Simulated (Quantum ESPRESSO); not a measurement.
# ScF3: band edges, effective masses and transport, part 4 of 5

Aim: where do the bands of ScF3 have their extrema, how heavy are electrons and holes, and what Seebeck coefficient follows?

Quantum ESPRESSO 7.5; DFT LDA, scalar-relativistic, plane waves, PseudoDojo norm-conserving pseudopotentials.

So far, gap on the ground-state mesh (eV): step 2 (a first look on a coarse mesh) 6.24; step 3 (relaxing the structure) 6.40. The relaxed cell has a = 3.970 Å (conventional setting).

## Step 5: Bands over the whole zone

Transport needs the bands over the whole zone. They are solved at fixed density on 14×14×14 points, with empty bands.

File nscf.in:

```
&CONTROL
  verbosity = 'high'
  calculation = 'nscf'
  prefix      = 'x'
  outdir      = './tmp'
  pseudo_dir  = './pseudo'
/
&SYSTEM
  nbnd = 26
  ibrav       = 0
  nat         = 4
  ntyp        = 2
  ecutwfc     = 84.0
  occupations = 'fixed'
/
&ELECTRONS
  diago_full_acc = .true.
  diago_thr_init = 1.0d-9
  conv_thr         = 1.0d-12
  mixing_beta      = 0.7
  electron_maxstep = 100
/
ATOMIC_SPECIES
 Sc     44.9559  Sc.upf
 F      18.9984  F.upf
CELL_PARAMETERS angstrom
     3.970288020    0.000000000    0.000000000
     0.000000000    3.970288020    0.000000000
     0.000000000    0.000000000    3.970288020
ATOMIC_POSITIONS crystal
 Sc     0.000000000   0.000000000   0.000000000
 F      0.500000000   0.000000000   0.000000000
 F      0.000000000   0.500000000   0.000000000
 F      0.000000000   0.000000000   0.500000000
K_POINTS automatic
 14 14 14 0 0 0
```

Command:

```
> OMP_NUM_THREADS=1 mpirun -n 4 pw.x -nk 4 -in nscf.in > nscf.out
```

The log of the run:

```text
[banner, memory and clock lines left out]
Program PWSCF v.7.5

     Atomic positions and unit cell read from directory:
     ./tmp/x.save/

     Message from routine setup:
     using ibrav=0 with symmetry is DISCOURAGED, use correct ibrav instead

     G-vector sticks info

     bravais-lattice index     =            0
     lattice parameter (alat)  =       7.5028  a.u.
     unit-cell volume          =     422.3404 (a.u.)^3
     number of atoms/cell      =            4
     number of atomic types    =            2
     number of electrons       =        32.00
     number of Kohn-Sham states=           26
     kinetic-energy cutoff     =      84.0000  Ry
     charge density cutoff     =     336.0000  Ry
     Exchange-correlation= SLA  PW   NOGX NOGC
                           (   1   4   0   0   0   0   0)

     celldm(1)=   7.502757  celldm(2)=   0.000000  celldm(3)=   0.000000
     celldm(4)=   0.000000  celldm(5)=   0.000000  celldm(6)=   0.000000

     crystal axes: (cart. coord. in units of alat)
               a(1) = (   1.000000   0.000000   0.000000 )
               a(2) = (   0.000000   1.000000   0.000000 )
               a(3) = (   0.000000   0.000000   1.000000 )

     reciprocal axes: (cart. coord. in units 2 pi/alat)
               b(1) = (  1.000000  0.000000  0.000000 )
               b(2) = (  0.000000  1.000000  0.000000 )
               b(3) = (  0.000000  0.000000  1.000000 )

     PseudoPot. # 1 for Sc read from file:
     ./pseudo/Sc.upf
     Pseudo is Norm-conserving + core correction, Zval = 11.0
     Using radial grid of 1622 points,  6 beta functions with:
                l(1) =   0
                l(2) =   0
                l(3) =   1
                l(4) =   1
                l(5) =   2
                l(6) =   2

     PseudoPot. # 2 for F  read from file:
     ./pseudo/F.upf
     Pseudo is Norm-conserving + core correction, Zval =  7.0
     Using radial grid of  824 points,  5 beta functions with:
                l(1) =   0
                l(2) =   0
                l(3) =   1
                l(4) =   1
                l(5) =   2

     atomic species   valence    mass     pseudopotential
     Sc               11.00    44.95590     Sc( 1.00)
     F                 7.00    18.99840     F ( 1.00)

     48 Sym. Ops., with inversion, found

   Cartesian axes

     site n.     atom                  positions (alat units)
         1        Sc     tau(   1) = (   0.0000000   0.0000000   0.0000000  )
         2        F      tau(   2) = (   0.5000000   0.0000000   0.0000000  )
         3        F      tau(   3) = (   0.0000000   0.5000000   0.0000000  )
         4        F      tau(   4) = (   0.0000000   0.0000000   0.5000000  )

   Crystallographic axes

     site n.     atom                  positions (cryst. coord.)
         1        Sc     tau(   1) = (  0.0000000  0.0000000  0.0000000  )
         2        F      tau(   2) = (  0.5000000  0.0000000  0.0000000  )
         3        F      tau(   3) = (  0.0000000  0.5000000  0.0000000  )
         4        F      tau(   4) = (  0.0000000  0.0000000  0.5000000  )

     number of k points=   120
                       cart. coord. in units 2pi/alat
        k(    1) = (   0.0000000   0.0000000   0.0000000), wk =   0.0007289
        k(    2) = (   0.0000000   0.0000000   0.0714286), wk =   0.0043732
        k(    3) = (   0.0000000   0.0000000   0.1428571), wk =   0.0043732
        k(    4) = (   0.0000000   0.0000000   0.2142857), wk =   0.0043732
        k(    5) = (   0.0000000   0.0000000   0.2857143), wk =   0.0043732
        k(    6) = (   0.0000000   0.0000000   0.3571429), wk =   0.0043732
        [...]

                       cryst. coord.
        k(    1) = (   0.0000000   0.0000000   0.0000000), wk =   0.0007289
        k(    2) = (   0.0000000   0.0000000   0.0714286), wk =   0.0043732
        k(    3) = (   0.0000000   0.0000000   0.1428571), wk =   0.0043732
        k(    4) = (   0.0000000   0.0000000   0.2142857), wk =   0.0043732
        k(    5) = (   0.0000000   0.0000000   0.2857143), wk =   0.0043732
        k(    6) = (   0.0000000   0.0000000   0.3571429), wk =   0.0043732
        [...]

     Dense  grid:    43819 G-vectors     FFT dimensions: (  45,  45,  45)

     Dynamical RAM for                 wfc:       2.18 MB

     Dynamical RAM for     wfc (w. buffer):       2.18 MB

     Dynamical RAM for           str. fact:       1.34 MB

     Dynamical RAM for           local pot:       0.00 MB

     Dynamical RAM for          nlocal pot:       4.78 MB

     Dynamical RAM for                qrad:       2.94 MB

     Dynamical RAM for          rho,v,vnew:       4.09 MB

     Dynamical RAM for           G-vectors:       2.84 MB

     Dynamical RAM for          h,s,v(r/c):       0.12 MB

     Dynamical RAM for          <psi|beta>:       0.02 MB

     Dynamical RAM for                 psi:       4.36 MB

     Dynamical RAM for                hpsi:       4.36 MB

     Dynamical RAM for      wfcinit/wfcrot:       4.37 MB

     The potential is recalculated from file :
     ./tmp/x.save/charge-density

     Starting wfcs are   22 randomized atomic wfcs +    4 random wfcs

     Band Structure Calculation
     Davidson diagonalization with overlap

     Computing kpt #:     1  of    30 on this pool

     Computing kpt #:     2  of    30 on this pool

     Computing kpt #:     3  of    30 on this pool

     Computing kpt #:     4  of    30 on this pool

     Computing kpt #:     5  of    30 on this pool

     Computing kpt #:     6  of    30 on this pool

     Computing kpt #:     7  of    30 on this pool

     Computing kpt #:     8  of    30 on this pool

     Computing kpt #:     9  of    30 on this pool

     Computing kpt #:    10  of    30 on this pool

     Computing kpt #:    11  of    30 on this pool

     Computing kpt #:    12  of    30 on this pool

     Computing kpt #:    13  of    30 on this pool

     Computing kpt #:    14  of    30 on this pool

     Computing kpt #:    15  of    30 on this pool

     Computing kpt #:    16  of    30 on this pool

[...]
Computing kpt #:    23  of    30 on this pool

     Computing kpt #:    24  of    30 on this pool

     Computing kpt #:    25  of    30 on this pool

     Computing kpt #:    26  of    30 on this pool

     Computing kpt #:    27  of    30 on this pool

     Computing kpt #:    28  of    30 on this pool

     Computing kpt #:    29  of    30 on this pool

     Computing kpt #:    30  of    30 on this pool

     ethr =  1.00E-09,  avg # of iterations = 26.7

     End of band structure calculation

          k = 0.0000 0.0000 0.0000 (  5449 PWs)   bands (ev):

   -45.4953 -24.4964 -24.4964 -24.4964 -20.0173 -19.7374 -19.7374  -2.1131
    -2.1131  -2.1131  -0.9753  -0.9753  -0.9753  -0.9132  -0.9132  -0.9132
     6.0383   6.0383   6.0383   7.3778   7.9445   7.9445  15.7023  15.7023
    16.6953  16.6953

          k = 0.0000 0.0000 0.0714 (  5482 PWs)   bands (ev):

   -45.4950 -24.5255 -24.4962 -24.4962 -19.9985 -19.7371 -19.7028  -2.1655
    -2.1073  -2.1073  -0.9945  -0.9945  -0.9836  -0.9821  -0.9214  -0.9214
     6.0406   6.0869   6.0869   7.4497   7.9461   8.0442  15.2619  15.7544
    16.7130  16.7130

          k = 0.0000 0.0000 0.1429 (  5502 PWs)   bands (ev):

   -45.4942 -24.6043 -24.4954 -24.4954 -19.9648 -19.7362 -19.5885  -2.3279
    -2.0898  -2.0898  -1.1539  -1.0635  -1.0635  -1.0009  -0.9291  -0.9291
     6.0468   6.2227   6.2227   7.6479   7.9505   8.3226  14.4809  15.9044
    16.7680  16.7680

          k = 0.0000 0.0000 0.2143 (  5482 PWs)   bands (ev):

   -45.4930 -24.7115 -24.4943 -24.4943 -19.9414 -19.7350 -19.4023  -2.5976
    -2.0601  -2.0601  -1.3409  -1.1741  -1.1741  -1.0280  -0.9305  -0.9305
     6.0558   6.4181   6.4181   7.9419   7.9568   8.7157  13.6695  16.1327
    16.8669  16.8669

     [... levels at further points cut ...]
          k =-0.5000-0.5000-0.5000 (  5520 PWs)   bands (ev):

   -45.4773 -24.9880 -24.9880 -24.9880 -18.7954 -18.7954 -18.7954  -3.5407
    -3.4945  -3.4945  -2.7625  -2.7625  -2.7625  -0.3589  -0.3589  -0.3589
     7.7913   7.7913   7.7913  10.8572  10.8572  11.3076  14.8965  14.8965
    14.8965  14.9431

     highest occupied, lowest unoccupied level (ev):    -0.3589    6.0383

     XML data file, pseudopotentials, collected wavefunctions
```

The job ended after 27 s (4 MPI ranks of Intel Xeon Platinum 8559C (Emerald Rapids), shared host; peak memory 0.08 GiB).

This step gave:

```
gap on the band mesh : 6.397 eV
```

## Step 6: Bands along a path

Eigenvalues along a path through the zone show the dispersion between the points of the mesh.

A path through the symmetry points, for the eye.

bands.in, as its differences from nscf.in of step 5:

```diff
@@ -2,3 +2,3 @@
   verbosity = 'high'
-  calculation = 'nscf'
+  calculation = 'bands'
   prefix      = 'x'
@@ -34,3 +34,12 @@
  F      0.000000000   0.000000000   0.500000000
-K_POINTS automatic
- 14 14 14 0 0 0
+K_POINTS crystal
+ 50
+   0.000000000  0.000000000  0.000000000 1
+   0.000000000  0.062500000  0.000000000 1
+   0.000000000  0.125000000  0.000000000 1
+   0.000000000  0.187500000  0.000000000 1
+   0.000000000  0.250000000  0.000000000 1
+   0.000000000  0.312500000  0.000000000 1
+   0.000000000  0.375000000  0.000000000 1
+   0.000000000  0.437500000  0.000000000 1
+      [... 42 more points cut here ...]
```

Command:

```
> OMP_NUM_THREADS=1 mpirun -n 4 pw.x -nk 4 -in bands.in > bands.out
```

The log of the run:

```text
[banner, memory and clock lines left out]
Program PWSCF v.7.5

     Atomic positions and unit cell read from directory:
     ./tmp/x.save/

     Message from routine setup:
     using ibrav=0 with symmetry is DISCOURAGED, use correct ibrav instead

     G-vector sticks info

     bravais-lattice index     =            0
     lattice parameter (alat)  =       7.5028  a.u.
     unit-cell volume          =     422.3404 (a.u.)^3
     number of atoms/cell      =            4
     number of atomic types    =            2
     number of electrons       =        32.00
     number of Kohn-Sham states=           26
     kinetic-energy cutoff     =      84.0000  Ry
     charge density cutoff     =     336.0000  Ry
     Exchange-correlation= SLA  PW   NOGX NOGC
                           (   1   4   0   0   0   0   0)

     celldm(1)=   7.502757  celldm(2)=   0.000000  celldm(3)=   0.000000
     celldm(4)=   0.000000  celldm(5)=   0.000000  celldm(6)=   0.000000

     crystal axes: (cart. coord. in units of alat)
               a(1) = (   1.000000   0.000000   0.000000 )
               a(2) = (   0.000000   1.000000   0.000000 )
               a(3) = (   0.000000   0.000000   1.000000 )

     reciprocal axes: (cart. coord. in units 2 pi/alat)
               b(1) = (  1.000000  0.000000  0.000000 )
               b(2) = (  0.000000  1.000000  0.000000 )
               b(3) = (  0.000000  0.000000  1.000000 )

     PseudoPot. # 1 for Sc read from file:
     ./pseudo/Sc.upf
     Pseudo is Norm-conserving + core correction, Zval = 11.0
     Using radial grid of 1622 points,  6 beta functions with:
                l(1) =   0
                l(2) =   0
                l(3) =   1
                l(4) =   1
                l(5) =   2
                l(6) =   2

     PseudoPot. # 2 for F  read from file:
     ./pseudo/F.upf
     Pseudo is Norm-conserving + core correction, Zval =  7.0
     Using radial grid of  824 points,  5 beta functions with:
                l(1) =   0
                l(2) =   0
                l(3) =   1
                l(4) =   1
                l(5) =   2

     atomic species   valence    mass     pseudopotential
     Sc               11.00    44.95590     Sc( 1.00)
     F                 7.00    18.99840     F ( 1.00)

     48 Sym. Ops., with inversion, found

   Cartesian axes

     site n.     atom                  positions (alat units)
         1        Sc     tau(   1) = (   0.0000000   0.0000000   0.0000000  )
         2        F      tau(   2) = (   0.5000000   0.0000000   0.0000000  )
         3        F      tau(   3) = (   0.0000000   0.5000000   0.0000000  )
         4        F      tau(   4) = (   0.0000000   0.0000000   0.5000000  )

   Crystallographic axes

     site n.     atom                  positions (cryst. coord.)
         1        Sc     tau(   1) = (  0.0000000  0.0000000  0.0000000  )
         2        F      tau(   2) = (  0.5000000  0.0000000  0.0000000  )
         3        F      tau(   3) = (  0.0000000  0.5000000  0.0000000  )
         4        F      tau(   4) = (  0.0000000  0.0000000  0.5000000  )

     number of k points=    50
                       cart. coord. in units 2pi/alat
        k(    1) = (   0.0000000   0.0000000   0.0000000), wk =   0.0400000
        k(    2) = (   0.0000000   0.0625000   0.0000000), wk =   0.0400000
        k(    3) = (   0.0000000   0.1250000   0.0000000), wk =   0.0400000
        k(    4) = (   0.0000000   0.1875000   0.0000000), wk =   0.0400000
        k(    5) = (   0.0000000   0.2500000   0.0000000), wk =   0.0400000
        k(    6) = (   0.0000000   0.3125000   0.0000000), wk =   0.0400000
        [...]

                       cryst. coord.
        k(    1) = (   0.0000000   0.0000000   0.0000000), wk =   0.0400000
        k(    2) = (   0.0000000   0.0625000   0.0000000), wk =   0.0400000
        k(    3) = (   0.0000000   0.1250000   0.0000000), wk =   0.0400000
        k(    4) = (   0.0000000   0.1875000   0.0000000), wk =   0.0400000
        k(    5) = (   0.0000000   0.2500000   0.0000000), wk =   0.0400000
        k(    6) = (   0.0000000   0.3125000   0.0000000), wk =   0.0400000
        [...]

     Dense  grid:    43819 G-vectors     FFT dimensions: (  45,  45,  45)

     Dynamical RAM for                 wfc:       2.18 MB

     Dynamical RAM for     wfc (w. buffer):       2.18 MB

     Dynamical RAM for           str. fact:       1.34 MB

     Dynamical RAM for           local pot:       0.00 MB

     Dynamical RAM for          nlocal pot:       4.78 MB

     Dynamical RAM for                qrad:       2.94 MB

     Dynamical RAM for          rho,v,vnew:       4.09 MB

     Dynamical RAM for           G-vectors:       2.84 MB

     Dynamical RAM for          h,s,v(r/c):       0.12 MB

     Dynamical RAM for          <psi|beta>:       0.02 MB

     Dynamical RAM for                 psi:       4.36 MB

     Dynamical RAM for                hpsi:       4.36 MB

     Dynamical RAM for      wfcinit/wfcrot:       4.37 MB

     The potential is recalculated from file :
     ./tmp/x.save/charge-density

     Starting wfcs are   22 randomized atomic wfcs +    4 random wfcs

     Band Structure Calculation
     Davidson diagonalization with overlap

     Computing kpt #:     1  of    13 on this pool

     Computing kpt #:     2  of    13 on this pool

     Computing kpt #:     3  of    13 on this pool

     Computing kpt #:     4  of    13 on this pool

     Computing kpt #:     5  of    13 on this pool

     Computing kpt #:     6  of    13 on this pool

     Computing kpt #:     7  of    13 on this pool

     Computing kpt #:     8  of    13 on this pool

     Computing kpt #:     9  of    13 on this pool

     Computing kpt #:    10  of    13 on this pool

     Computing kpt #:    11  of    13 on this pool

     Computing kpt #:    12  of    13 on this pool

     Computing kpt #:    13  of    13 on this pool

     ethr =  1.00E-09,  avg # of iterations = 25.5

     End of band structure calculation

          k = 0.0000 0.0000 0.0000 (  5449 PWs)   bands (ev):

   -45.4953 -24.4964 -24.4964 -24.4964 -20.0173 -19.7374 -19.7374  -2.1131
    -2.1131  -2.1131  -0.9753  -0.9753  -0.9753  -0.9132  -0.9132  -0.9132
     6.0383   6.0383   6.0383   7.3778   7.9445   7.9445  15.7023  15.7023
    16.6953  16.6953

          k = 0.0000 0.0625 0.0000 (  5474 PWs)   bands (ev):

   -45.4951 -24.5189 -24.4962 -24.4962 -20.0024 -19.7372 -19.7111  -2.1531
    -2.1087  -2.1087  -0.9896  -0.9896  -0.9805  -0.9678  -0.9200  -0.9200
     6.0400   6.0757   6.0757   7.4332   7.9457   8.0211  15.3485  15.7423
    16.7088  16.7088

          k = 0.0000 0.1250 0.0000 (  5502 PWs)   bands (ev):

   -45.4944 -24.5810 -24.4957 -24.4957 -19.9726 -19.7365 -19.6249  -2.2766
    -2.0953  -2.0953  -1.1066  -1.0415  -1.0415  -0.9953  -0.9280  -0.9280
     6.0449   6.1818   6.1818   7.5883   7.9492   8.2391  14.6835  15.8585
    16.7505  16.7505

          k = 0.0000 0.1875 0.0000 (  5490 PWs)   bands (ev):

   -45.4934 -24.6695 -24.4948 -24.4948 -19.9487 -19.7355 -19.4782  -2.4857
    -2.0727  -2.0727  -1.2735  -1.1292  -1.1292  -1.0172  -0.9304  -0.9304
     6.0522   6.3401   6.3401   7.8221   7.9543   8.5603  13.9717  16.0397
    16.8241  16.8241

     [... levels at further points cut ...]
          k = 0.5000 0.5000 0.0000 (  5472 PWs)   bands (ev):

   -45.4833 -24.9949 -24.9949 -24.4856 -19.8167 -18.8010 -18.8010  -3.5423
    -3.5023  -2.8214  -1.6463  -1.5618  -1.5618  -1.3637  -1.3637  -0.3641
     7.0548   7.0548   7.7368   8.6622  10.8490  11.6976  12.4802  12.4802
    15.2056  16.8477

     XML data file, pseudopotentials, collected wavefunctions
```

Wall time 14 s (4 MPI ranks); peak memory 0.08 GiB; 56 s of CPU time.

The electronic bands at the labelled points (eV, zero at the Fermi or highest occupied level of the dense run; v1 is the highest filled band, c1 the lowest empty one):

| point | v4 | v3 | v2 | v1 | c1 | c2 | c3 | c4 |
| --- | --- | --- | --- | --- | --- | --- | --- | --- |
| Γ | -0.62 | -0.55 | -0.55 | -0.55 | 6.40 | 6.40 | 6.40 | 7.74 |
| halfway | -0.88 | -0.68 | -0.57 | -0.57 | 6.42 | 6.88 | 6.88 | 8.32 |
| X | -1.23 | -0.75 | -0.57 | -0.57 | 6.44 | 7.37 | 7.37 | 8.33 |
| halfway | -1.03 | -0.86 | -0.83 | -0.27 | 6.93 | 7.39 | 7.72 | 8.82 |
| M | -1.20 | -1.00 | -1.00 | -0.01 | 7.41 | 7.41 | 8.10 | 9.02 |
| halfway | -0.89 | -0.85 | -0.79 | -0.38 | 6.89 | 6.92 | 7.29 | 8.67 |
| Γ | -0.62 | -0.55 | -0.55 | -0.55 | 6.40 | 6.40 | 6.40 | 7.74 |
| halfway | -1.62 | -0.45 | -0.45 | -0.32 | 7.28 | 7.33 | 7.33 | 9.76 |
| R | -2.40 | 0.00 | 0.00 | 0.00 | 8.15 | 8.15 | 8.15 | 11.22 |
| halfway | -1.64 | -0.40 | -0.35 | -0.22 | 7.33 | 7.73 | 7.76 | 9.77 |
| X | -1.23 | -0.75 | -0.57 | -0.57 | 6.44 | 7.37 | 7.37 | 8.33 |
| jump to R | -2.40 | 0.00 | 0.00 | 0.00 | 8.15 | 8.15 | 8.15 | 11.22 |
| halfway | -2.02 | -0.28 | -0.28 | 0.00 | 7.77 | 7.77 | 8.12 | 10.16 |
| M | -1.20 | -1.00 | -1.00 | -0.01 | 7.41 | 7.41 | 8.10 | 9.02 |

On this path the gap is indirect, 6.40 eV, with the valence top at R and the conduction bottom at Γ. The least direct gap is 6.95 eV.

[end of part 4 of 5]

[Launcher and loader lines and one remark on files are left out of these logs.]

[Logs are printed without paths, hosts, clocks, repeated set-up lines and the standing remarks that a program may print on its own settings, such as how far it seeks lower states.]

[Hosts, paths, dates, database ids (printed as entryN), source tags and the programs' standing remarks are cut or masked in the printed files.]
